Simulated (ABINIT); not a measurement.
# Excitons of CaF2 (Fluorite) on ever denser meshes, part 2 of 4

Wanted: excitons and ε₂ of CaF2 (Fluorite), with cost.

ABINIT 10.8.3; PBE and many-body steps on it, plane waves. Known limits of the many-body steps: not at the basis limit; coarse k mesh; bindings not settled in the k mesh.

So far. Step 5 (Dielectric constant by perturbation theory): The field response gives a mean ε∞ of 2.27, which the model screening below takes as its input. Step 6 (Excitons): The lowest state lies at 9.075 eV, 1.503 eV under the direct gap.

### 7. Model screening

Level of this step: Bethe-Salpeter equation on PBE with a scissors shift, plane waves, norm-conserving pseudopotentials (ABINIT).

Contents of run.abi:

```
acell 3*1.0 Angstrom
rprim 
  0.000000000000 2.731000000000 2.731000000000
  2.731000000000 0.000000000000 2.731000000000
  2.731000000000 2.731000000000 -0.000000000000
ntypat 2
znucl 20 9
natom 3
typat 1 2 2
xred 
  0.000000000000 0.000000000000 0.000000000000
  0.250000000000 0.250000000000 0.250000000000
  0.750000000000 0.750000000000 0.750000000000
pp_dirpath "pseudos"
pseudos "Ca.upf, F.upf"
ecut 36
ngkpt 4 4 4
nshiftk 1
shiftk 0 0 0
kptopt 1
chksymbreak 0
istwfk *1
occopt 1
irdwfk 1
optdriver 99
bs_calctype 1
mbpt_sciss 2.993 eV
bs_loband 10
nband 13
bs_exchange_term 1
bs_coulomb_term 21
bs_coupling 0
bs_algorithm 1
bs_freq_mesh 0 14 0.1 eV
zcut 0.1 eV
ecuteps 3
ecutwfn 18
inclvkb 2
mdf_epsinf 2.27
irdden 1
indata_prefix "in"
outdata_prefix "out"
tmpdata_prefix "tmp"
```

Launch:

```console
> OMP_NUM_THREADS=1 mpirun -n 4 abinit run.abi > log
```

Numbers of over 12 decimals in the logs are rounded to 6 here.

The program printed:

```text
.Version 10.8.3 of ABINIT. v10.8.2 released Aug 2026.

 Symmetries : space group Fm -3 m (#225); Bravais cF (face-center cubic)
[... echo of the input left out ...]
== DATASET  1 ==================================================================
-   mpi_nproc: 4, omp_nthreads: 1 (-1 if OMP is not activated)

--- !DatasetInfo
iteration_state: {dtset: 1, }
dimensions: {natom: 3, nkpt: 8, mband: 13, nsppol: 1, nspinor: 1, nspden: 1, mpw: 1008, }
cutoff_energies: {ecut:  18.0, pawecutdg:  -1.0, }
electrons: {nelect:   2.40000000E+01, charge:   0.00000000E+00, occopt:   1.00000000E+00, tsmear:   1.00000000E-02, }

 Exciton: Calculation of dielectric properties by solving the Bethe-Salpeter equation
 in frequency domain and reciprocal space on a transitions basis set.
 Based on a program developed by L. Reining, V. Olevano, F. Sottile,
 S. Albrecht, and G. Onida. Incorporated in ABINIT by M. Giantomassi.

.Using double precision arithmetic ; gwpc =  8

[... cell and pseudopotentials left out ...]
--------------------------------------------------------------------------------

 ==== K-mesh for the wavefunctions ====
 Number of points in the irreducible wedge :     8
[... list of points left out ...]
 Together with 48 symmetry operations and time-reversal symmetry
 yields    64 points in the full Brillouin Zone.

 ==== Q-mesh for the screening function ====
 Number of points in the irreducible wedge :     8
[... list of points left out ...]
 Together with 48 symmetry operations and time-reversal symmetry
 yields    64 points in the full Brillouin Zone.

 vcoul_init : cutoff-mode = AUXILIARY_FUNCTION
 q-points for optical limit:   1
     1)      0.000010    0.000020    0.000030
 setmesh: FFT mesh size selected  =    20x   20x   20
[...]
average of density, n =  0.087167
 r_s =    1.3991
 omega_plasma =   28.4794 [eV]

. Writing resonant excitonic Hamiltonian on file out_BSR; file size=   0.00 [Gb].
 Direct diagonalization of the resonant excitonic Hamiltonian, Matrix size= 192
. Using LAPACK sequential version.
 Excitonic eigenvalues in eV up to n=   32
   9.20672   9.20742   9.20751   9.67527   9.77740   9.86226   9.88184   9.89536
   9.91868   9.94947  10.11162  10.18675  10.19435  10.21772  10.22376  10.24114
  10.25618  10.26019  10.26754  10.27800  10.30936  10.32960  10.33700  10.35963
  10.40742  10.42498  10.43174  10.44401  10.45337  10.46659  10.47072  10.49760

 First excitonic eigenvalue=    9.21 [eV]
 Last  excitonic eigenvalue=   12.37 [eV]

 GW  direct gap      10.58  0.00 [eV]
 EXC direct gap       9.21  0.00 [eV]
 EXC binding energy   1.37  0.00 [eV]

 Excitonic eigenvalues up to the GW energy gap [eV]
  1 (  9.21  0.00)
  2 (  9.21  0.00)
  3 (  9.21  0.00)
[...]
37 ( 10.56  0.00)
 38 ( 10.57  0.00)

 Macroscopic dielectric function:
 omega [eV] <KS_RPA_nlf>  <GW_RPA_nlf>  <BSE>
   0.0000   1.1080   0.0000   1.0812   0.0000   1.0957   0.0000
   0.1000   1.1080   0.0000   1.0812   0.0000   1.0957   0.0000
   0.2000   1.1080   0.0001   1.0812   0.0000   1.0957   0.0000
[...]
0.8000   1.1088   0.0002   1.0815   0.0001   1.0962   0.0001
   0.9000   1.1091   0.0002   1.0816   0.0001   1.0964   0.0002

 Writing KS-RPA macroscopic dielectric function without local fields to file: out_RPA_NLF_MDF
 Writing GW-RPA macroscopic dielectric function without local fields to file: out_GW_NLF_MDF
 Writing EXC Macroscopic dielectric function to file: out_EXC_MDF

== END DATASET(S) ==============================================================
================================================================================

 -outvars: echo values of variables after computation  --------
           etotal      0.0000000000E+00
            nband          13
             nkpt           8
          spgroup         225
 [... the other variables as echoed above ...]

 Calculation completed.
```

It took 2.3 s on 4 MPI ranks of Arm Neoverse V2, shared host; peak memory 0.08 GiB.

Numbers from this step:

```yaml
direct_gap_of_the_transition_levels: 10.58 eV
transitions_in_the_window: 192
first_strong_exciton_over_a_fiftieth_of_the_strongest_listed: 9.207 eV
lowest_state: 9.207 eV
binding_of_the_lowest_state_below_the_direct_gap: 1.371 eV
coulomb_term_of_one_mesh_cell: 1.308 eV
```

The binding is 1.0 times the screened Coulomb term of one mesh cell (1.31 eV), so it is not shown settled.

The lowest state lies at 9.207 eV, 1.371 eV under the direct gap.

The ε₂ has structure finer than the step of the table below, so its rows give means over 0.25 eV, whole bins alone (the curve runs from 0 to 13.9 eV). Peaks (eV: height): BSE 9.200: 1.51, 10.300: 0.977, 10.800: 1.10, 11.600: 0.689; no electron-hole interaction 10.600: 0.611, 12.100: 2.35, 12.900: 1.03; Kohn-Sham, no shift 7.600: 0.626, 9.100: 2.27, 9.900: 1.08.

Mean over the three Cartesian directions of q; broadening 0.1 eV; transition window only. Limits: finite bands, cutoff and mesh; coarse k mesh; exciton not shown settled in the k mesh. The ε₂ by photon energy; means over each step:

```
photon energy (eV)      BSE  no electron-hole interaction  Kohn-Sham, no shift
              0.75   1.3e-4                        1.0e-4               2.0e-4
              1.00   2.0e-4                        1.0e-4               2.7e-4
              1.25   2.3e-4                        1.3e-4               3.5e-4
              1.50   3.0e-4                        2.0e-4               4.3e-4
              1.75   3.5e-4                        2.0e-4               5.1e-4
              2.00   4.0e-4                        2.1e-4               6.0e-4
              2.25   4.6e-4                        2.9e-4               6.9e-4
              2.50   5.1e-4                        3.0e-4               7.8e-4
              2.75   5.9e-4                        3.3e-4               9.0e-4
              3.00   6.7e-4                        4.0e-4              0.00102
              3.25   7.5e-4                        4.0e-4              0.00115
              3.50   8.4e-4                        4.8e-4              0.00131
              3.75   9.5e-4                        5.0e-4              0.00148
              4.00  0.00104                        5.8e-4              0.00170
              4.25  0.00117                        6.2e-4              0.00195
              4.50  0.00131                        6.9e-4              0.00221
              4.75  0.00148                        7.5e-4              0.00254
              5.00  0.00165                        8.1e-4              0.00295
              5.25  0.00185                        8.9e-4              0.00345
              5.50  0.00211                        9.8e-4              0.00411
              5.75  0.00242                       0.00110              0.00495
              6.00  0.00276                       0.00121              0.00612
              6.25  0.00320                       0.00134              0.00781
              6.50  0.00374                       0.00148               0.0105
              6.75  0.00443                       0.00165               0.0154
              7.00  0.00534                       0.00185               0.0270
              7.25  0.00655                       0.00208               0.0728
              7.50  0.00826                       0.00235                0.364
              7.75   0.0108                       0.00268                0.251
              8.00   0.0149                       0.00308               0.0664
              8.25   0.0221                       0.00359               0.0573
              8.50   0.0379                       0.00424               0.0918
              8.75   0.0861                       0.00509                0.262
              9.00    0.416                       0.00627                 1.23
              9.25    0.977                       0.00798                 1.31
              9.50    0.237                        0.0107                0.493
              9.75    0.109                        0.0157                0.713
             10.00    0.193                        0.0276                0.592
             10.25    0.681                        0.0759                0.245
             10.50    0.634                         0.372                0.102
             10.75    0.903                         0.241               0.0572
             11.00    0.417                        0.0653               0.0255
             11.25    0.217                        0.0577               0.0163
             11.50    0.452                        0.0937               0.0118
             11.75    0.327                         0.272              0.00908
             12.00    0.145                          1.27              0.00722
             12.25   0.0729                          1.27              0.00591
             12.50   0.0450                         0.487              0.00493
             12.75   0.0181                         0.727              0.00417
             13.00   0.0116                         0.572              0.00358
             13.25  0.00857                         0.241              0.00313
             13.50  0.00671                        0.0998              0.00274
             13.75  0.00542                        0.0559              0.00240
```

### 8. Empty states on the mesh, 6×6×6 mesh, 24 bands

This step: DFT, PBE, plane waves, norm-conserving pseudopotentials.

run.abi, as its differences from that of step 7:

```diff
@@ -16,3 +16,3 @@
 ecut 36
-ngkpt 4 4 4
+ngkpt 6 6 6
 nshiftk 1
@@ -21,21 +21,10 @@
 chksymbreak 0
+iscf -2
+irdden 1
 istwfk *1
-occopt 1
-irdwfk 1
-optdriver 99
-bs_calctype 1
-mbpt_sciss 2.993 eV
-bs_loband 10
-nband 13
-bs_exchange_term 1
-bs_coulomb_term 21
-bs_coupling 0
-bs_algorithm 1
-bs_freq_mesh 0 14 0.1 eV
-zcut 0.1 eV
-ecuteps 3
-ecutwfn 18
-inclvkb 2
-mdf_epsinf 2.27
-irdden 1
+nband 24
+nbdbuf 4
+tolwfr 1e-09
+nstep 60
+prtvol 0
 indata_prefix "in"
```

The program printed:

```text
.Version 10.8.3 of ABINIT. v10.8.2 released Aug 2026.

 Symmetries : space group Fm -3 m (#225); Bravais cF (face-center cubic)
[... echo of the input left out ...]
== DATASET  1 ==================================================================
-   mpi_nproc: 4, omp_nthreads: 1 (-1 if OMP is not activated)

--- !DatasetInfo
iteration_state: {dtset: 1, }
dimensions: {natom: 3, nkpt: 16, mband: 24, nsppol: 1, nspinor: 1, nspden: 1, mpw: 2874, }
cutoff_energies: {ecut:  36.0, pawecutdg:  -1.0, }
[...]
-1.27968   -0.68522   -0.65691   -0.57890   -0.57890   -0.57890   -0.03237   -0.03237
  -0.03237    0.03516    0.03516    0.03516    0.31390    0.38217    0.38217    0.45720
   0.45720    0.45720    0.66866    0.66866    0.66866    0.88587    0.91338    0.91345
 prteigrs : prtvol=0 or 1, do not print more k-points.

== END DATASET(S) ==============================================================
================================================================================

 -outvars: echo values of variables after computation  --------
            nband          24
             nkpt          16
          spgroup         225
 [... the other variables as echoed above ...]

 Calculation completed.
```

Wall time 5 s (4 MPI ranks); peak memory 0.26 GiB; 20 s of CPU time.

Numbers from this step:

```
gap                                                           : 7.332 eV
k of the valence top                                          : 0.5, 0.5, 0
k of the conduction bottom                                    : 0, 0, 0
least direct gap                                              : 7.585 eV
k points computed                                             : 16
lowest point of the top converged band, above the valence top : 15.35 eV
```

On this mesh the gap is 7.332 eV.

### 9. k mesh (6×6×6)

This step: Bethe-Salpeter equation on PBE with a scissors shift, plane waves, norm-conserving pseudopotentials.

run.abi, as its differences from that of step 8:

```diff
@@ -21,10 +21,21 @@
 chksymbreak 0
-iscf -2
+istwfk *1
+occopt 1
+irdwfk 1
+optdriver 99
+bs_calctype 1
+mbpt_sciss 2.993 eV
+bs_loband 10
+nband 13
+bs_exchange_term 1
+bs_coulomb_term 21
+bs_coupling 0
+bs_algorithm 1
+bs_freq_mesh 0 14 0.1 eV
+zcut 0.1 eV
+ecuteps 3
+ecutwfn 18
+inclvkb 2
+mdf_epsinf 2.27
 irdden 1
-istwfk *1
-nband 24
-nbdbuf 4
-tolwfr 1e-09
-nstep 60
-prtvol 0
 indata_prefix "in"
```

The program printed:

```text
.Version 10.8.3 of ABINIT. v10.8.2 released Aug 2026.

 Symmetries : space group Fm -3 m (#225); Bravais cF (face-center cubic)
[... echo of the input left out ...]
== DATASET  1 ==================================================================
-   mpi_nproc: 4, omp_nthreads: 1 (-1 if OMP is not activated)

--- !DatasetInfo
iteration_state: {dtset: 1, }
dimensions: {natom: 3, nkpt: 16, mband: 13, nsppol: 1, nspinor: 1, nspden: 1, mpw: 1018, }
cutoff_energies: {ecut:  18.0, pawecutdg:  -1.0, }
electrons: {nelect:   2.40000000E+01, charge:   0.00000000E+00, occopt:   1.00000000E+00, tsmear:   1.00000000E-02, }

 Exciton: Calculation of dielectric properties by solving the Bethe-Salpeter equation
 in frequency domain and reciprocal space on a transitions basis set.
 Based on a program developed by L. Reining, V. Olevano, F. Sottile,
 S. Albrecht, and G. Onida. Incorporated in ABINIT by M. Giantomassi.

.Using double precision arithmetic ; gwpc =  8

[... cell and pseudopotentials left out ...]
--------------------------------------------------------------------------------

 ==== K-mesh for the wavefunctions ====
 Number of points in the irreducible wedge :    16
[... list of points left out ...]
 Together with 48 symmetry operations and time-reversal symmetry
 yields   216 points in the full Brillouin Zone.

 ==== Q-mesh for the screening function ====
 Number of points in the irreducible wedge :    16
[... list of points left out ...]
 Together with 48 symmetry operations and time-reversal symmetry
 yields   216 points in the full Brillouin Zone.

 vcoul_init : cutoff-mode = AUXILIARY_FUNCTION
 q-points for optical limit:   1
     1)      0.000010    0.000020    0.000030
 setmesh: FFT mesh size selected  =    20x   20x   20
[...]
average of density, n =  0.087168
 r_s =    1.3991
 omega_plasma =   28.4796 [eV]

. Writing resonant excitonic Hamiltonian on file out_BSR; file size=   0.00 [Gb].
 Direct diagonalization of the resonant excitonic Hamiltonian, Matrix size= 648
. Using LAPACK sequential version.
 Excitonic eigenvalues in eV up to n=   32
   9.49051   9.49118   9.49162   9.91368   9.99231  10.01512  10.01880  10.02819
  10.04190  10.06507  10.07015  10.09751  10.17470  10.17860  10.23848  10.29273
  10.39158  10.40077  10.40387  10.40536  10.42480  10.42961  10.43320  10.43336
  10.44499  10.45447  10.47329  10.50376  10.51053  10.51935  10.52281  10.53664

 First excitonic eigenvalue=    9.49 [eV]
 Last  excitonic eigenvalue=   12.76 [eV]

 GW  direct gap      10.58  0.00 [eV]
 EXC direct gap       9.49  0.00 [eV]
 EXC binding energy   1.09  0.00 [eV]

 Excitonic eigenvalues up to the GW energy gap [eV]
  1 (  9.49  0.00)
  2 (  9.49  0.00)
  3 (  9.49  0.00)
[...]
45 ( 10.56  0.00)
 46 ( 10.57  0.00)

 Macroscopic dielectric function:
 omega [eV] <KS_RPA_nlf>  <GW_RPA_nlf>  <BSE>
   0.0000   1.0989   0.0000   1.0742   0.0000   1.0867   0.0000
   0.1000   1.0989   0.0000   1.0742   0.0000   1.0867   0.0000
   0.2000   1.0990   0.0000   1.0742   0.0000   1.0867   0.0000
[...]
0.8000   1.0997   0.0002   1.0745   0.0001   1.0872   0.0001
   0.9000   1.0999   0.0002   1.0746   0.0001   1.0874   0.0002

 Writing KS-RPA macroscopic dielectric function without local fields to file: out_RPA_NLF_MDF
 Writing GW-RPA macroscopic dielectric function without local fields to file: out_GW_NLF_MDF
 Writing EXC Macroscopic dielectric function to file: out_EXC_MDF

== END DATASET(S) ==============================================================
================================================================================

 -outvars: echo values of variables after computation  --------
           etotal      0.0000000000E+00
            nband          13
             nkpt          16
          spgroup         225
 [... the other variables as echoed above ...]

 Calculation completed.
```

Run time: 6.3 s. Hardware: 4 MPI ranks; peak memory 0.35 GiB; 25 s of CPU time.

Numbers from this step:

| Item | Value |
| --- | --- |
| direct gap of the transition levels | 10.58 eV |
| transitions in the window | 648 |
| first strong exciton (over a fiftieth of the strongest listed) | 9.491 eV |
| lowest state | 9.491 eV |
| binding of the lowest state below the direct gap | 1.087 eV |
| Coulomb term of one mesh cell | 0.8719 eV |

The binding is 1.2 times the screened Coulomb term of one mesh cell (0.87 eV), so it is not shown settled.

The lowest state lies at 9.491 eV, 1.087 eV under the direct gap.

The window of bands is narrower than in the first exciton run, so this row is not like for like with it.

### 10. Empty states on the mesh, 8×8×8 mesh, 24 bands

This step: DFT, PBE, plane waves, norm-conserving pseudopotentials.

run.abi, as its differences from that of step 9:

```diff
@@ -16,3 +16,3 @@
 ecut 36
-ngkpt 6 6 6
+ngkpt 8 8 8
 nshiftk 1
@@ -21,21 +21,10 @@
 chksymbreak 0
+iscf -2
+irdden 1
 istwfk *1
-occopt 1
-irdwfk 1
-optdriver 99
-bs_calctype 1
-mbpt_sciss 2.993 eV
-bs_loband 10
-nband 13
-bs_exchange_term 1
-bs_coulomb_term 21
-bs_coupling 0
-bs_algorithm 1
-bs_freq_mesh 0 14 0.1 eV
-zcut 0.1 eV
-ecuteps 3
-ecutwfn 18
-inclvkb 2
-mdf_epsinf 2.27
-irdden 1
+nband 24
+nbdbuf 4
+tolwfr 1e-09
+nstep 60
+prtvol 0
 indata_prefix "in"
```

The program printed:

```text
.Version 10.8.3 of ABINIT. v10.8.2 released Aug 2026.

 Symmetries : space group Fm -3 m (#225); Bravais cF (face-center cubic)
[... echo of the input left out ...]
== DATASET  1 ==================================================================
-   mpi_nproc: 4, omp_nthreads: 1 (-1 if OMP is not activated)

--- !DatasetInfo
iteration_state: {dtset: 1, }
dimensions: {natom: 3, nkpt: 29, mband: 24, nsppol: 1, nspinor: 1, nspden: 1, mpw: 2874, }
cutoff_energies: {ecut:  36.0, pawecutdg:  -1.0, }
[...]
-1.27968   -0.68522   -0.65691   -0.57890   -0.57890   -0.57890   -0.03237   -0.03237
  -0.03237    0.03516    0.03516    0.03516    0.31390    0.38217    0.38217    0.45720
   0.45720    0.45720    0.66866    0.66866    0.66866    0.88587    0.91338    0.91345
 prteigrs : prtvol=0 or 1, do not print more k-points.

== END DATASET(S) ==============================================================
================================================================================

 -outvars: echo values of variables after computation  --------
            nband          24
             nkpt          29
          spgroup         225
 [... the other variables as echoed above ...]

 Calculation completed.
```

Elapsed: 8.2 s, on 4 MPI ranks; peak memory 0.27 GiB; 33 s of CPU time.

This step gave:

```
gap                                                           : 7.332 eV
k of the valence top                                          : 0.5, 0.5, 0
k of the conduction bottom                                    : 0, 0, 0
least direct gap                                              : 7.585 eV
k points computed                                             : 29
lowest point of the top converged band, above the valence top : 15.38 eV
```

On this mesh the gap is 7.332 eV.

[end of part 2 of 4]

[Paths, hosts, dates, memory and timing lines, banners, echoed tables and standing remarks are left out of the program output.]

[Logs are printed without paths, hosts, clocks, repeated set-up lines and the standing remarks that a program may print on its own settings, such as how far it seeks lower states.]

[Runs of the session that timed out or met a known fault of the program may be left out.]

[Hosts, paths, dates, database ids (printed as entryN), source tags and the programs' standing remarks are cut or masked in the printed files.]

[G0W0 gaps are taken among the corrected bands and points alone; a level outside them can change the order at an edge.]

[Where the unnamed code stands beside ABINIT at settings called matched, ABINIT's density can come from a denser mesh and the files from another edition; pairs whose starting gaps differed by over 0.03 eV were left out, so agreement reads better than it is.]
